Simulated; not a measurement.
# Angle-resolved view of trilayer MgCl2, part 3 of 3

How far below the vacuum do the levels of trilayer MgCl2 lie, and where along the normal do they sit?

DFT, PBEsol, plane-wave PAW, default files, scalar-relativistic.

So far: Set-up; Relaxing the atoms; Bands by layer.

## 3. Bands by layer (continued)

Maxima picked by a test of local sharpness, so broad peaks and shoulders can be missing; peaks within 0.45 eV of a curve's cut are left out. Valence peaks, by row:

```
photon energy (eV)  binding energy (eV)  height (% of the maximum within 13 eV)  main shell  its share (%)
              21.2                1.402                                   91.29       Cl 3p          99.94
              21.2               0.9019                                   83.14       Cl 3p          99.96
              21.2               0.1519                                     100       Cl 3p          99.98
               150                 12.7                                   45.76       Cl 3s           98.7
               150                1.402                                   92.56       Cl 3p          99.33
               150               0.8519                                   85.21       Cl 3p           99.5
               150               0.1519                                     100       Cl 3p          99.78
              1487                 12.7                                     100       Cl 3s          99.26
              1487                1.402                                   55.77       Cl 3p          98.11
              1487               0.9019                                   50.27       Cl 3p          98.47
              1487               0.1519                                   60.68       Cl 3p          99.38
              5950                 12.7                                     100       Cl 3s          99.51
              5950                1.402                                      17       Cl 3p          94.22
              5950               0.1519                                   18.03       Cl 3p             98
              9252                 12.7                                     100       Cl 3s          99.56
              9252                1.402                                    11.6       Cl 3p          91.65
              9252               0.1519                                   12.09       Cl 3p          97.05
```

The planar mean, electrostatic potential oscillates, so the rows of the table below give means over windows of 1 Å about each position, cut where the curve ends. Its maxima inside the range that stand out by 2 % of the span (Å: eV): 9.0: 0.543, 10.3: 0.422, 12.0: 6.83, 13.9: 0.435, 15.1: 0.435, 17.0: 6.83, 18.7: 0.422, 20.0: 0.543. Its minima: 8.4: -1.08, 9.7: -2.28, 10.9: -1.09, 13.3: -1.14, 14.5: -2.38, 15.7: -1.14, 18.1: -1.09, 19.3: -2.28, 20.6: -1.08.

From the valence-band maximum. Table of planar mean, electrostatic potential by z; means over each step:

```
z (Å)  planar mean, electrostatic potential (eV)
    0                                       8.04
    1                                       8.04
    2                                       8.04
    3                                       8.04
    4                                       8.04
    5                                       8.04
    6                                       8.03
    7                                       7.50
    8                                       1.68
    9                                     -0.401
   10                                     -0.852
   11                                      0.151
   12                                       5.94
   13                                      0.813
   14                                     -0.666
   15                                     -0.652
   16                                      0.862
   17                                       5.93
   18                                      0.112
   19                                     -0.867
   20                                     -0.393
   21                                       1.75
   22                                       7.52
   23                                       8.03
   24                                       8.04
   25                                       8.04
   26                                       8.04
   27                                       8.04
   28                                       8.04
```

The intensity has structure finer than the step of the table below, so its rows give means over 1 eV, whole bins alone (the curve runs from -15.0 to 1.42 eV). Peaks (eV: height): Cl K-beta -1.0: 100.0; Cl K-beta, E along x -1.3: 91.6; Cl K-beta, E along y -1.3: 91.6; Cl K-beta, E along z -0.9: 124; Cl L2,3 -12.7: 99.7.

Shapes are the site's partial DOS without matrix elements, which overweights lines from ligand s bands. The intensity by emission energy less the core level's binding energy, zero at the valence-band maximum; means over each step; values in % of the unpolarised maximum:

```
emission energy less the core level's binding energy (eV)  Cl K-beta  Cl K-beta, E along x  Cl K-beta, E along y  Cl K-beta, E along z  Cl L2,3  Mg L2,3
                                                      -14      0.267                 0.241                 0.241                 0.319     18.1     11.6
                                                      -13      0.388                 0.312                 0.312                 0.540     79.5     43.7
                                                      -12      0.402                 0.348                 0.348                 0.511     49.3     18.3
                                                      -11      0.406                 0.394                 0.394                 0.429     8.61     3.10
                                                      -10      0.484                 0.485                 0.485                 0.481     2.98     1.20
                                                       -9      0.615                 0.623                 0.623                 0.598     1.53    0.684
                                                       -8      0.818                 0.835                 0.835                 0.784    0.938    0.485
                                                       -7       1.15                  1.18                  1.18                  1.09    0.636    0.421
                                                       -6       1.77                  1.83                  1.83                  1.63    0.462    0.471
                                                       -5       3.15                  3.34                  3.34                  2.76    0.357    0.785
                                                       -4       8.29                  9.31                  9.31                  6.25    0.332     6.21
                                                       -3       30.0                  33.9                  33.9                  22.1    0.908     72.0
                                                       -2       69.4                  70.1                  70.1                  68.0     1.29     54.7
                                                       -1       97.9                  89.1                  89.1                   115    0.807     11.8
                                                        0       69.8                  71.3                  71.3                  66.8    0.336     2.42
```

Sums over each group's atoms; left-over states aren't shared out by site. Site centres, by row:

```
       group  element  shell  occupied states  centre of occupied part (eV)  centre up to the window's top (eV)
     layer 1       Cl     3s            1.931                        -12.51                              -11.91
     layer 1       Cl     3p            5.755                        -1.106                             -0.8516
     layer 2       Mg     3s           0.4871                        -6.254                               3.506
     layer 3       Cl     3s            1.931                        -12.57                              -11.97
     layer 3       Cl     3p            5.753                        -1.197                              -0.944
      middle       Mg     3s           0.4913                         -6.32                               3.404
other layers       Cl     3s            7.721                        -12.56                              -11.95
other layers       Cl     3p            23.01                        -1.173                             -0.9223
other layers       Mg     3s           0.4871                        -6.254                               3.506
```

Window up to 9.3 eV. Shell moments, by row:

```
element  shell  occupied states an atom  centre of occupied part (eV)  rms width of occupied part (eV)  centre up to the window's top (eV)  rms width up to the window's top (eV)
     Cl     3s                     1.93                        -12.55                            1.358                              -11.95                                  3.612
     Cl     3p                    5.754                        -1.166                           0.9268                             -0.9141                                  1.721
     Mg     3s                   0.4885                        -6.277                            5.035                               3.472                                  6.579
     Mg    3p*                   0.1356                        -1.354                           0.8911                               7.966                                  1.683
```

Broadened DOS, unweighted empty DOS against E, zero at the valence-band maximum; read off at these points:

```
E (eV)  broadened DOS, unweighted empty DOS (states/eV/cell)
 -0.93                                                     0
 -0.63                                                     0
 -0.43                                                     0
 -0.13                                                     0
 -0.03                                                     0
  0.07                                                     0
  0.37                                                     0
  0.67                                                     0
  0.87                                                     0
  1.17                                                     0
  1.47                                                     0
  1.67                                                     0
  1.97                                                     0
  2.17                                                     0
  2.47                                                     0
  2.77                                                     0
  2.97                                                     0
  3.27                                                     0
  3.57                                                     0
  3.77                                                     0
  4.07                                                4.9e-5
  4.27                                                8.8e-4
  4.57                                                0.0177
  4.87                                                 0.103
  5.07                                                 0.231
  5.37                                                 0.495
  5.67                                                 0.714
  5.87                                                 0.930
  6.17                                                  1.86
  6.37                                                  2.85
  6.67                                                  4.59
  6.97                                                  5.88
  7.17                                                  5.87
  7.47                                                  5.43
  7.77                                                  6.05
  7.97                                                  6.94
  8.27                                                  8.21
  8.47                                                  9.12
  8.57                                                  9.18
  8.77                                                  8.31
```

Recipe: projected DOS times atomic cross section and asymmetry factor (unpolarised light, 54.7° from the beam), occupied states only, Fermi edge at 300 K, a Lorentzian width of 0.1 eV growing by 0.05 eV per eV of binding energy, and a resolution of 0.35 eV. Each atom is damped by exp[−depth/(λ cos θ)], θ = 0° from the normal, λ from the universal curve. Curves are cut 10 eV under the photon energy, above any shell that the free atom's threshold puts out of reach, or at the lower edge of the window: 11.2 eV at 21.2 eV, 15 eV at 150 eV, 15 eV at 1486.7 eV, 15 eV at 5950 eV and 15 eV at 9251.7 eV. A star in tables and legends marks shells that hold the states left over by the projection (0.8 % of the filled ones), a stand-in for orbitals that the files don't project on. Matrix elements of the solid and inelastic losses aren't modelled, nor non-dipole terms, which matter above 3 keV.

How the area divides among the shells (%):

```
shell  21.2 eV  150 eV  1486.7 eV  5950 eV  9251.7 eV
Cl 3s      0.0    22.7       51.6     78.0       84.0
Cl 3p     99.9    76.7       47.4     20.9       14.9
```

Cross sections used, in Mb an electron:

```
shell  21.2 eV  150 eV  1486.7 eV  5950 eV  9251.7 eV
Cl 3s        -   0.079     0.0012   4.5e-5     1.4e-5
Cl 3p      2.7   0.088     3.8e-4   4.0e-6     8.2e-7
```

Regions along c: top from 18.7 to 24.7 Å, middle from 12.5 to 16.4 Å.

States with weight above 0.08 nearest the zero at M of the zone, within the window kept, -3.2 to 8.1 eV (levels that the program groups as degenerate share a row):

```
E (eV)  weight, total  weight, top  weight, middle
 -1.68           1.00         0.07            0.52
 -1.49           1.00         0.10            0.48
 -1.45           1.00         0.20            0.10
 -1.16           2.00         0.17            0.83
 -1.13           1.00         0.27            0.32
 -1.01           2.00         0.34            0.41
 -0.87           2.00         0.78            0.30
 -0.72           1.00         0.28            0.32
 -0.36           1.00         0.22            0.09
 -0.08           1.00         0.08            0.50
```

States with weight above 0.08 nearest the zero at Γ of the zone, within the window kept, -3.2 to 8.1 eV (levels that the program groups as degenerate share a row):

```
E (eV)  weight, total  weight, top  weight, middle
 -1.70           1.00         0.25            0.27
 -1.49           2.00         0.09            1.10
 -1.40           2.00         0.19            0.54
 -1.29           2.00         0.84            0.24
 -1.07           1.00         0.24            0.31
 -0.63           1.00         0.31            0.06
 -0.25           1.00         0.14            0.37
 -0.18           2.00         0.28            0.93
 -0.09           2.00         0.54            0.04
  0.00           2.00         0.28            0.91
```

States with weight above 0.08 nearest the zero at X of the zone, within the window kept, -3.2 to 8.1 eV (levels that the program groups as degenerate share a row):

```
E (eV)  weight, total  weight, top  weight, middle
 -1.15           1.00         0.00            0.00
 -1.03           1.00         0.09            0.35
 -0.79           1.00         0.32            0.29
 -0.78           1.00         0.19            0.04
 -0.55           1.00         0.09            0.41
 -0.35           1.00         0.24            0.09
 -0.08           1.00         0.01            0.47
 -0.06           1.00         0.01            0.45
 -0.03           1.00         0.09            0.45
  0.00           1.00         0.99            0.01
```

The largest force component on a free atom is 0.042 eV/Å, a little over the usual target of 0.03 eV/Å.

## 4. Outcome

| Item | Value |
| --- | --- |
| ionisation potential | 8.04 eV |
| electron affinity (Kohn–Sham) | 3.11 eV |

In words: The valence top of trilayer MgCl2 lies 8.04 eV below the vacuum and the lowest empty level 3.11 eV. The gap on the path is nearly direct (the least direct gap, at Γ, is within 0.03 eV). At 21.2 eV the valence spectrum has its highest listed peaks within 10.8 eV at 0.2 eV (Cl 3p), 0.9 eV (Cl 3p) and 1.4 eV (Cl 3p). At 1486.7 eV the valence spectrum has its highest listed peaks within 13 eV at 0.2 eV (Cl 3p), 0.9 eV (Cl 3p), 1.4 eV (Cl 3p) and 12.7 eV (Cl 3s). The shell named is the one with most of the intensity, cross sections included, not always the one with most states there. In the main run, from 1486.7 eV towards hard X-rays the Cl 3s share grows by 32 points, as its cross section falls more slowly with photon energy than those of the shells it gains on. The structure comes from a computed Materials Project entry, not from a measurement. The in-plane lattice is the parent's, not this functional's own, and band edges are sensitive to such strain. The affinity uses the Kohn–Sham gap, which is too small, so the true affinity is lower and the true ionisation potential usually higher.

Wall times of the underlying runs (MgCl2, 9 atoms, cutoff 420 eV), all on 4 threads of Intel Xeon at 2.70GHz, shared host:

| run | level | k-mesh | wall time |
| --- | --- | --- | --- |
| relaxation of atoms | PBEsol+D3(BJ) | 6×6×1 | 33 s |
| SCF, states at listed k-points, fields at the nuclei and DOS | PBEsol | 8×8×1 | 40 s |

[Logs are printed without paths, hosts, clocks, repeated set-up lines and the standing remarks that a program may print on its own settings, such as how far it seeks lower states.]

[Hosts, paths, dates, database ids (printed as entryN), source tags and the programs' standing remarks are cut or masked in the printed files.]

[Maps of the electrostatic potential energy from the program leave out the sawtooth potential of an applied field or a dipole correction, so their vacuum need not be flat; work functions include it.]
